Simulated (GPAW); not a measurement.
# A GW chain in GPAW: GaS (P6_3/mmc)

How does a plane-wave GW calculation on GaS (P6_3/mmc) run from the first input to the gap?

Method: LDA and many-body steps on it, plane waves, in GPAW 26.7.0.

**What was measured.**

- Gap 3.05 eV: direct gap; 77 K; bulk crystal (earlier work) (quoted in “Vapor-liquid-solid growth of highly-mismatched semiconductor nanowires with high-fidelity van der Waals layer stacking”, 2022, arxiv:2211.03366).

- Gap 2.58 eV: indirect gap from Tauc plot; optical absorption, Tauc plot; 300 K; bulk crystal (layered crystal grown by chemical vapour transport with I2) (“Photoelectric Properties of GaS1−xSex (0 ≤ x ≤ 1) Layered Crystals”, 2024, pmc:11054839).

- Gap 2.52 eV: optical gap from photocurrent edge; photoconductivity spectroscopy; bulk crystal (thick flake, 300-350 nm, on Au electrodes) (“Growth and Liquid-Phase Exfoliation of GaSe1−xSx Crystals”, 2022, pmc:9605154).

**1. The starting structure**

Symmetry: P6_3/mmc, No. 194, hexagonal system. Conventional cell: a = 3.585 Å, b = 3.585 Å, c = 15.500 Å, α = 90.00°, β = 90.00°, γ = 120.00°. Nearest to Ga lie 3 S at 2.34 Å and 1 Ga at 2.48 Å. Nearest to S lie 3 Ga at 2.34 Å. Farther neighbours and most contacts between anions are not listed.

The cell and positions come from the Crystallography Open Database and are kept as given unless a step says otherwise.

**2. Ground state**

This step: GPAW 26.7.0; DFT, LDA, plane waves, PAW.

The ground-state density comes first.

run.py reads:

```python
import json
import numpy as np
from gpaw.mpi import world
from ase import Atoms
from gpaw import GPAW, PW, FermiDirac

atoms = Atoms(['Ga', 'Ga', 'Ga', 'Ga', 'S', 'S', 'S', 'S'],
    cell=[[3.5850000000, 0.0000000000, 0.0000000000],
      [-1.7925000000, 3.1047010726, 0.0000000000],
      [0.0000000000, 0.0000000000, 15.5000000000]],
    scaled_positions=[[0.3333333333, 0.6666666667, 0.1700000000],
      [0.6666666667, 0.3333333333, 0.6700000000],
      [0.3333333333, 0.6666666667, 0.3300000000],
      [0.6666666667, 0.3333333333, 0.8300000000],
      [0.3333333333, 0.6666666667, 0.6000000000],
      [0.6666666667, 0.3333333333, 0.1000000000],
      [0.3333333333, 0.6666666667, 0.9000000000],
      [0.6666666667, 0.3333333333, 0.4000000000]],
    pbc=(True, True, True))
calc = GPAW(mode=PW(450),
    xc='LDA',
    kpts={'size': (6, 6, 2), 'gamma': True},
    occupations=FermiDirac(0.001),
    nbands=-10,
    convergence={'density': 1e-6, 'bands': -3},
    maxiter=100,
    txt='gs.txt')
atoms.calc = calc
res = {'energy': atoms.get_potential_energy()}
kpts = calc.get_ibz_k_points()
res['kpts'] = kpts
res['eigenvalues'] = [calc.get_eigenvalues(kpt=k) for k in range(len(kpts))]
res['n_electrons'] = calc.get_number_of_electrons()
calc.write('gs.gpw')

if world.rank == 0:
    with open('result.json', 'w') as f:
        json.dump(res, f, default=lambda x: x.tolist())
```

On the command line:

```console
$ mpirun -n 8 gpaw python run.py
```

Numbers of over 12 decimals in the logs are rounded to 6 here.

The log of the run:

```text
__  _  _
 | _ |_)|_||  |
 |__||  | ||/\| - 26.7.0

Input parameters:
  mode=PW(ecut=450.000000),
  convergence={'density': 1e-06, 'bands': -3},
  kpts=MonkhorstPack(size=(6, 6, 2), gamma=True),
  maxiter=100,
  nbands=-10,
  occupations=Occupations(name='fermi-dirac', width=0.001, fixmagmom=False),
  xc=XC(name='LDA')
  [... matrices ...]
Diagonalizing LCAO Hamiltonian
Converting LCAO to pw mode

        S

           Ga

        S  Ga

        Ga S

        Ga

           S

Atoms  # Å, Bohr magnetons
|   | symbol |         x |        y |         z |    initial magnetic moments |
| 0 |     Ga | -0.000000 | 2.069801 |  2.635000 | ( 0.0000,  0.0000,  0.0000) |
| 1 |     Ga |  1.792500 | 1.034900 | 10.385000 | ( 0.0000,  0.0000,  0.0000) |
| 2 |     Ga | -0.000000 | 2.069801 |  5.115000 | ( 0.0000,  0.0000,  0.0000) |
| 3 |     Ga |  1.792500 | 1.034900 | 12.865000 | ( 0.0000,  0.0000,  0.0000) |
| 4 |      S | -0.000000 | 2.069801 |  9.300000 | ( 0.0000,  0.0000,  0.0000) |
| 5 |      S |  1.792500 | 1.034900 |  1.550000 | ( 0.0000,  0.0000,  0.0000) |
| 6 |      S | -0.000000 | 2.069801 | 13.950000 | ( 0.0000,  0.0000,  0.0000) |
| 7 |      S |  1.792500 | 1.034900 |  6.200000 | ( 0.0000,  0.0000,  0.0000) |

Unit cell  # Å
| periodic |         x |        y |         z |   lengths |     angles |
|      yes |  3.585000 | 0.000000 |  0.000000 |  3.585000 |  90.000000 |
|      yes | -1.792500 | 3.104701 |  0.000000 |  3.585000 |  90.000000 |
|      yes |  0.000000 | 0.000000 | 15.500000 | 15.500000 | 120.000000 |

Number of symmetries: 12
Symmetry operations  # r_c * U_cc + t_c -> r_c
|    | kind |            matrix            |
|  0 |  σ   |  1, 1, 0,  0,-1, 0,  0, 0, 1 |
|  1 |  S6  |  1, 1, 0, -1, 0, 0,  0, 0,-1 |
|  2 |  E   |  1, 0, 0,  0, 1, 0,  0, 0, 1 |
|  3 |  C2  |  1, 0, 0, -1,-1, 0,  0, 0,-1 |
|  4 |  C2  |  0, 1, 0,  1, 0, 0,  0, 0,-1 |
|  5 |  C3  |  0, 1, 0, -1,-1, 0,  0, 0, 1 |
|  6 |  S6  |  0,-1, 0,  1, 1, 0,  0, 0,-1 |
|  7 |  σ   |  0,-1, 0, -1, 0, 0,  0, 0, 1 |
|  8 |  σ   | -1, 0, 0,  1, 1, 0,  0, 0, 1 |
|  9 |  i   | -1, 0, 0,  0,-1, 0,  0, 0,-1 |
| 10 |  C3  | -1,-1, 0,  1, 0, 0,  0, 0, 1 |
| 11 |  C2  | -1,-1, 0,  0, 1, 0,  0, 0,-1 |

BZ-sampling:
  Number of BZ points: 72
  Number of IBZ points: 14

  Monkhorst-Pack size: [6, 6, 2]
  Monkhorst-Pack shift: [0.083333, 0.083333, 0.25]

K-points  # in reciprocal-cell coordinates
|     |                                coordinates |     weight |
|   0 | (  0.00000000,   0.00000000,   0.00000000) | 0.01388889 |
|   1 | (  0.00000000,   0.00000000,   0.50000000) | 0.01388889 |
|   2 | (  0.16666667,   0.00000000,   0.00000000) | 0.08333333 |
|   3 | (  0.16666667,   0.00000000,   0.50000000) | 0.08333333 |
|   4 | (  0.33333333,  -0.16666667,   0.00000000) | 0.08333333 |
|   5 | (  0.33333333,  -0.16666667,   0.50000000) | 0.08333333 |
|   6 | (  0.33333333,   0.00000000,   0.00000000) | 0.08333333 |
|   7 | (  0.33333333,   0.00000000,   0.50000000) | 0.08333333 |
|   8 | (  0.33333333,   0.33333333,   0.00000000) | 0.02777778 |
|   9 | (  0.33333333,   0.33333333,   0.50000000) | 0.02777778 |
| ... |                                            |            |
|  13 | (  0.50000000,   0.50000000,   0.50000000) | 0.04166667 |

Plane wave coefficients: 3768
Cutoff: 450.000000 eV

Spin-components: 1 (collinear spins)
Bands:           28
Projectors:      40
Spin-degeneracy: 2
Datatype:        complex128

  Storage: CPU
  Wave functions: 23_363_200 bytes (2_920_400 per core)
  Projectors: 22_528_800 bytes (2_816_100 per core)
  [... matrices ...]
Parallelization:
  kpt:    8
  domain: 1
  band:   1

Density:
  Valence electrons: 36.0
  Components: 1
  Grid points: [18 18 80]
  Charge: 0.0  # |e|

Potential:
  Grid points: [18 18 80]

species:
  Ga:
    name:    Gallium
    Z:       31.0
    valence: 3
    core:    28
    charge:  0.0  # [|e|]
    compensation charges:
      type: gauss
      rc: 0.37  # [Å]
      lmax: 2
    cutoffs:
      filter: 2.06  # [Å]
      core: 4.17  # [Å]
    projectors
    | kind |    occ | energy [eV] | rcut [Å] |
    |   4s |  2.000 |      -9.167 |    1.164 |
    |   4p |  1.000 |      -2.734 |    1.164 |
    |    s |        |      18.045 |    1.164 |
    |    p |        |      24.478 |    1.164 |
    |    d |        |       0.000 |    1.164 |

    Using partial waves for Ga as LCAO basis

  S:
    name:    Sulfur
    Z:       16.0
    valence: 6
    core:    10
    charge:  0.0  # [|e|]
    compensation charges:
      type: gauss
      rc: 0.24  # [Å]
      lmax: 2
    cutoffs:
      filter: 1.77  # [Å]
      core: 1.66  # [Å]
    projectors
    | kind |    occ | energy [eV] | rcut [Å] |
    |   3s |  2.000 |     -17.278 |    0.974 |
    |   3p |  4.000 |      -7.106 |    0.979 |
    |    s |        |       9.933 |    0.974 |
    |    p |        |      20.105 |    0.979 |
    |    d |        |       0.000 |    0.900 |

    Using partial waves for S as LCAO basis

Reference energy: -254530.560185  # eV

eigensolver:
  PPCG
  Converge bands: -3
  niter=2

density mixing:
  MSR1-Mixer
  Pratt-step length: 0.05
  Maximum mixing coefficient: 0.75
  Old densities: 10
  SVD Regularization: 0.005
  Good broyden scale: 1.0
  Trust region scale: 1.0
  Backstep threshold: 4.0
  History deletion threshold: 6.0
  Fourier metric: weight=20.0, sigma=0.015

occupation numbers:
  Fermi-Dirac:
    width: 0.0010  # eV

poisson solver:
  ecut: 3600.000000  # eV

xc functional:
  name: None

Initialization done in: 0.807 s

convergence criteria:
- Maximum integral of absolute [dens]ity change: 1e-06 electrons / valence electron
- Maximum [total energy] change in last 3 cyles: 0.0005 eV / valence electron
- Maximum integral of absolute [eigenst]ate change: 4e-08 eV^2 / valence electron
maximum number of iterations: 100

SCF iterations
|iter     |     time |      energy | eigst |  dens |
|iter:   1|  |  -38.876753 | +0.48 |       |
|iter:   2|  |  -38.760618 | -1.04 | -0.93 |
|iter:   3|  |  -38.292869 | -1.36 | -0.97 |
|iter:   4|  |  -38.142685 | -1.68 | -1.34 |
|iter:   5|  |  -38.134809 | -2.79 | -1.77 |
|iter:   6|  |  -38.131851c| -3.35 | -2.14 |
|iter:   7|  |  -38.131841c| -4.66 | -2.82 |
|iter:   8|  |  -38.131845c| -5.44 | -3.51 |
|iter:   9|  |  -38.131845c| -5.75 | -4.15 |
|iter:  10|  |  -38.131845c| -5.97 | -5.06 |
|iter:  11|  |  -38.131845c| -6.51 | -5.57 |
|iter:  12|  |  -38.131845c| -6.69 | -6.34c|
|iter:  13|  |  -38.131845c| -7.03 | -6.94c|
|iter:  14|  |  -38.131845c| -7.04 | -7.39c|
|iter:  15|  |  -38.131845c| -8.02c| -7.30c|

Converged in 15 steps
SCF loop duration: 5.823 s (0.388 s/step)
Energy contributions relative to reference atoms: (reference = -254530.560185)
  [... matrices ...]
Energy contributions:
  Kinetic:          77.180199
  Coulomb:         -69.938252
  Zero:              0.263815
  External:          0.000000
  Xc:              -45.637607
  Entropy:          -0.000000
  Spinorbit:         0.000000
  ----------------------------
  Free energy:     -38.131845
  Extrapolated:    -38.131845

dipole moment: (-0.000052, -0.000091, -0.000454)  # |e|*Ang

Fermi level: 4.755
Eigenvalues  # (at kpt = [0.000, 0.000, 0.000])
| band index |      eig [eV] | occ [0-2] |
|          0 |       -10.016 |     2.000 |
|        ... |               |           |
|         10 |         2.682 |     2.000 |
|         11 |         2.682 |     2.000 |
|         12 |         2.704 |     2.000 |
|         13 |         2.704 |     2.000 |
|         14 |         2.713 |     2.000 |
|         15 |         2.797 |     2.000 |
|         16 |         2.797 |     2.000 |
|         17 |         4.257 |     2.000 |
|         18 |         5.683 |     0.000 |
[...]
|         22 |         8.783 |     0.000 |
|         23 |         8.783 |     0.000 |
|         24 |         8.905 |     0.000 |
|         25 |         8.905 |     0.000 |
|        ... |               |           |
|         27 |         9.868 |     0.000 |

Gap: 1.421 eV
Transition (v -> c):
  (s=0, k=0, n=17, [0.00, 0.00, 0.00]) -> (s=0, k=12, n=18, [0.50, 0.50, 0.00])
Direct/indirect transitions are different
Direct gap: 1.426 eV
Transition at: (s=0, k=0, n=17, [0.00, 0.00, 0.00])
# Writing to gs.gpw (mode='')
  [... matrices ...]
```

Run time: 8.2 s. Hardware: 8 MPI ranks of Arm Neoverse V2, shared host; peak memory 1.5 GiB; 64 s of CPU time.

Numbers from this step:

- total energy: -38.13 eV
- gap: 1.421 eV
- k of the valence top: 0, 0, 0
- k of the conduction bottom: 0.5, 0.5, 0
- least direct gap: 1.426 eV

The gap is indirect, with the least direct gap 0.005 eV higher.

**3. Bands along the symmetry lines**

Levels along a band path, at the cheap level, show where the edges lie and whether the meshes to come will hold them.

run.py reads:

```python
import json
import numpy as np
from gpaw.mpi import world
from gpaw import GPAW

path = [[0.000000, 0.000000, 0.000000],
    [0.062500, 0.000000, 0.000000],
    [0.125000, 0.000000, 0.000000],
    [0.187500, 0.000000, 0.000000],
    [0.250000, 0.000000, 0.000000],
    [0.312500, 0.000000, 0.000000],
    [0.375000, 0.000000, 0.000000],
    [0.437500, 0.000000, 0.000000],
    [0.500000, 0.000000, 0.000000],
    [0.479167, 0.041667, 0.000000],
    [0.458333, 0.083333, 0.000000],
    [0.437500, 0.125000, 0.000000],
    [0.416667, 0.166667, 0.000000],
    [0.395833, 0.208333, 0.000000],
    [0.375000, 0.250000, 0.000000],
    [0.354167, 0.291667, 0.000000],
    [0.333333, 0.333333, 0.000000],
    [0.291667, 0.291667, 0.000000],
    [0.250000, 0.250000, 0.000000],
    [0.208333, 0.208333, 0.000000],
    [0.166667, 0.166667, 0.000000],
    [0.125000, 0.125000, 0.000000],
    [0.083333, 0.083333, 0.000000],
    [0.041667, 0.041667, 0.000000],
    [0.000000, 0.000000, 0.000000],
    [0.000000, 0.000000, 0.062500],
    [0.000000, 0.000000, 0.125000],
    [0.000000, 0.000000, 0.187500],
    [0.000000, 0.000000, 0.250000],
    [0.000000, 0.000000, 0.312500],
    [0.000000, 0.000000, 0.375000],
    [0.000000, 0.000000, 0.437500],
    [0.000000, 0.000000, 0.500000],
    [0.062500, 0.000000, 0.500000],
    [0.125000, 0.000000, 0.500000],
    [0.187500, 0.000000, 0.500000],
    [0.250000, 0.000000, 0.500000],
    [0.312500, 0.000000, 0.500000],
    [0.375000, 0.000000, 0.500000],
    [0.437500, 0.000000, 0.500000],
    [0.500000, 0.000000, 0.500000],
    [0.479167, 0.041667, 0.500000],
    [0.458333, 0.083333, 0.500000],
    [0.437500, 0.125000, 0.500000],
    [0.416667, 0.166667, 0.500000],
    [0.395833, 0.208333, 0.500000],
    [0.375000, 0.250000, 0.500000],
    [0.354167, 0.291667, 0.500000],
    [0.333333, 0.333333, 0.500000],
    [0.291667, 0.291667, 0.500000],
    [0.250000, 0.250000, 0.500000],
    [0.208333, 0.208333, 0.500000],
    [0.166667, 0.166667, 0.500000],
    [0.125000, 0.125000, 0.500000],
    [0.083333, 0.083333, 0.500000],
    [0.041667, 0.041667, 0.500000],
    [0.000000, 0.000000, 0.500000],
    [0.500000, 0.000000, 0.500000],
    [0.500000, 0.000000, 0.437500],
    [0.500000, 0.000000, 0.375000],
    [0.500000, 0.000000, 0.312500],
    [0.500000, 0.000000, 0.250000],
    [0.500000, 0.000000, 0.187500],
    [0.500000, 0.000000, 0.125000],
    [0.500000, 0.000000, 0.062500],
    [0.500000, 0.000000, 0.000000],
    [0.333333, 0.333333, 0.500000],
    [0.333333, 0.333333, 0.437500],
    [0.333333, 0.333333, 0.375000],
    [0.333333, 0.333333, 0.312500],
    [0.333333, 0.333333, 0.250000],
    [0.333333, 0.333333, 0.187500],
    [0.333333, 0.333333, 0.125000],
    [0.333333, 0.333333, 0.062500],
    [0.333333, 0.333333, 0.000000]]
calc = GPAW('gs.gpw').fixed_density(kpts=path,
    symmetry='off',
    nbands=28,
    convergence={'bands': 24},
    txt='bands.txt')
res = {}
kpts = calc.get_ibz_k_points()
res['kpts'] = kpts
res['eigenvalues'] = [calc.get_eigenvalues(kpt=k) for k in range(len(kpts))]
res['n_electrons'] = calc.get_number_of_electrons()

if world.rank == 0:
    with open('result.json', 'w') as f:
        json.dump(res, f, default=lambda x: x.tolist())
```

On the command line:

```console
$ mpirun -n 8 gpaw python run.py
```

The log of the run:

```text
Diagonalizing LCAO Hamiltonian
Converting LCAO to pw mode
convergence criteria:
- Maximum integral of absolute [eigenst]ate change: 4e-08 eV^2 / valence electron
maximum number of iterations: 100

SCF iterations
|iter     |     time |      energy | eigst |  dens |
|iter:   1|  |             | +0.35 |       |
|iter:   2|  |             | -1.23 |       |
|iter:   3|  |             | -2.58 |       |
[...]
|iter:   9|  |             | -6.66 |       |
|iter:  10|  |             | -7.09 |       |
|iter:  11|  |             | -7.45c|       |
SCF steps: 11
  __  _  _
 | _ |_)|_||  |
 |__||  | ||/\| - 26.7.0

Input parameters:
  mode=PW(ecut=450.000000),
  convergence={'bands': 24},
  gpts=array([18, 18, 80]),
  kpts=KPoints(kpts=array([[0.      , 0.      , 0.      ],
         [0.0625  , 0.      , 0.      ],
         [0.125   , 0.      , 0.      ],
         [0.1875  , 0.      , 0.      ],
[...]
[0.479167, 0.041667, 0.      ],
         [0.458333, 0.083333, 0.      ],
[...]
[0.416667, 0.166667, 0.      ],
[...]
[0.5     , 0.      , 0.0625  ],
         [0.5     , 0.      , 0.      ],
[...]
[0.333333, 0.333333, 0.125   ],
         [0.333333, 0.333333, 0.0625  ],
         [0.333333, 0.333333, 0.      ]])),
  maxiter=100,
  nbands=28,
  occupations=Occupations(name='fermi-dirac', width=0.001, fixmagmom=False),
  parallel={},
  symmetry=Symmetry(point_group=False, time_reversal=False),
  xc=XC(name='LDA')
```

The job ended after 18 s (8 MPI ranks; peak memory 1.8 GiB; 2.4 min of CPU time).

Numbers from this step:

```yaml
gap: 1.420 eV
k_of_the_valence_top: 0, 0, 0
k_of_the_conduction_bottom: 0.5, 0, 0.0625
least_direct_gap: 1.426 eV
```

The gap is 1.420 eV, −0.001 eV from the run before at this level.

The electronic bands at the labelled points (eV, zero at the top of the highest filled band):

| point | band 15 | band 16 | band 17 | band 18 | band 19 | band 20 | band 21 | band 22 |
| --- | --- | --- | --- | --- | --- | --- | --- | --- |
| Γ | -1.54 | -1.46 | -1.46 | 0.00 | 1.43 | 2.17 | 2.63 | 2.85 |
| halfway | -2.28 | -2.11 | -1.04 | -0.60 | 2.19 | 2.61 | 2.64 | 2.72 |
| M | -2.63 | -2.38 | -2.26 | -1.67 | 1.42 | 1.48 | 1.92 | 2.21 |
| halfway | -2.73 | -2.26 | -2.20 | -1.67 | 2.15 | 2.17 | 2.31 | 2.97 |
| K | -2.39 | -2.39 | -1.98 | -1.98 | 1.63 | 2.20 | 3.04 | 3.04 |
| halfway | -2.72 | -2.34 | -0.98 | -0.78 | 2.84 | 3.00 | 3.10 | 3.23 |
| Γ | -1.54 | -1.46 | -1.46 | 0.00 | 1.43 | 2.17 | 2.63 | 2.85 |
| halfway | -1.47 | -1.47 | -1.30 | -0.26 | 1.61 | 2.11 | 2.65 | 2.80 |
| A | -1.49 | -1.49 | -0.78 | -0.78 | 1.91 | 1.91 | 2.72 | 2.72 |
| halfway | -2.16 | -2.16 | -0.76 | -0.76 | 2.35 | 2.35 | 2.70 | 2.70 |
| L | -2.60 | -2.60 | -1.96 | -1.96 | 1.63 | 1.63 | 1.87 | 1.87 |
| halfway | -2.46 | -2.46 | -1.88 | -1.88 | 2.16 | 2.16 | 2.59 | 2.59 |
| H | -2.59 | -2.59 | -1.85 | -1.85 | 1.87 | 1.87 | 2.92 | 2.92 |
| halfway | -2.78 | -2.78 | -0.84 | -0.84 | 2.95 | 2.95 | 3.14 | 3.14 |
| A | -1.49 | -1.49 | -0.78 | -0.78 | 1.91 | 1.91 | 2.72 | 2.72 |
| jump to L | -2.60 | -2.60 | -1.96 | -1.96 | 1.63 | 1.63 | 1.87 | 1.87 |
| halfway | -2.65 | -2.44 | -2.17 | -1.76 | 1.46 | 1.62 | 1.83 | 2.11 |
| M | -2.63 | -2.38 | -2.26 | -1.67 | 1.42 | 1.48 | 1.92 | 2.21 |
| jump to H | -2.59 | -2.59 | -1.85 | -1.85 | 1.87 | 1.87 | 2.92 | 2.92 |
| halfway | -2.49 | -2.49 | -1.91 | -1.91 | 1.70 | 2.09 | 2.98 | 2.98 |
| K | -2.39 | -2.39 | -1.98 | -1.98 | 1.63 | 2.20 | 3.04 | 3.04 |

**4. Empty states on the mesh, 6×6×1 mesh, 401 bands**

The sums over transitions need many empty states on a uniform mesh; this step solves for them.

run.py reads:

```python
import json
import numpy as np
from gpaw.mpi import world
from gpaw import GPAW

calc = GPAW('gs.gpw').fixed_density(kpts={'size': (6, 6, 1), 'gamma': True},
    parallel={'domain': 1, 'band': 1},
    txt='nscf.txt')
calc.diagonalize_full_hamiltonian(nbands=401)
calc.write('full.gpw', mode='all')
res = {}
kpts = calc.get_ibz_k_points()
res['kpts'] = kpts
res['eigenvalues'] = [calc.get_eigenvalues(kpt=k) for k in range(len(kpts))]
res['n_electrons'] = calc.get_number_of_electrons()

if world.rank == 0:
    with open('result.json', 'w') as f:
        json.dump(res, f, default=lambda x: x.tolist())
```

On the command line:

```console
$ mpirun -n 7 gpaw python run.py
```

The log of the run:

```text
Diagonalizing LCAO Hamiltonian
Converting LCAO to pw mode
convergence criteria:
- Maximum integral of absolute [eigenst]ate change: 4e-08 eV^2 / valence electron
maximum number of iterations: 100

SCF iterations
|iter     |     time |      energy | eigst |  dens |
|iter:   1|  |             | +0.45 |       |
|iter:   2|  |             | -1.09 |       |
|iter:   3|  |             | -2.26 |       |
[...]
|iter:  25|  |             | -7.19 |       |
|iter:  26|  |             | -7.34 |       |
|iter:  27|  |             | -7.47c|       |
SCF steps: 27
  __  _  _
 | _ |_)|_||  |
 |__||  | ||/\| - 26.7.0

Input parameters:
  mode=PW(ecut=450.000000),
  convergence={'density': 1e-06, 'bands': -3},
  gpts=array([18, 18, 80]),
  kpts=MonkhorstPack(size=(6, 6, 1), gamma=True),
  maxiter=100,
  nbands=28,
  occupations=Occupations(name='fermi-dirac', width=0.001, fixmagmom=False),
  parallel={'domain': 1, 'band': 1},
  xc=XC(name='LDA')
Matrix size: 3725x3725
# Writing to full.gpw (mode='all')
  [... matrices ...]

timing:  # [seconds]
  Total: 44.926  # ━━━━━━━━━━━━━━━━━━━━━━━━━━━━━━━━━━━━━━━━━━━━━━━━━━━━━━━━━━
```

The job ended after 51 s (7 MPI ranks; peak memory 7.4 GiB; 6 min of CPU time).

This step gave:

* gap: 1.421 eV
* k of the valence top: 0, 0, 0
* k of the conduction bottom: 0.5, 0.5, 0
* least direct gap: 1.426 eV
* k points computed: 7
* lowest point of the top converged band, above the valence top: 89.5950 eV

On this mesh the gap is 1.421 eV.

(Part 1 of 2 ends here.)

[Paths, hosts, dates, memory and timing lines, banners, echoed tables and standing remarks are left out of the program output.]

[Logs are printed without paths, hosts, clocks, repeated set-up lines and the standing remarks that a program may print on its own settings, such as how far it seeks lower states.]

[Runs of the session that timed out or met a known fault of the program may be left out.]

[Hosts, paths, dates, database ids (printed as entryN), source tags and the programs' standing remarks are cut or masked in the printed files.]
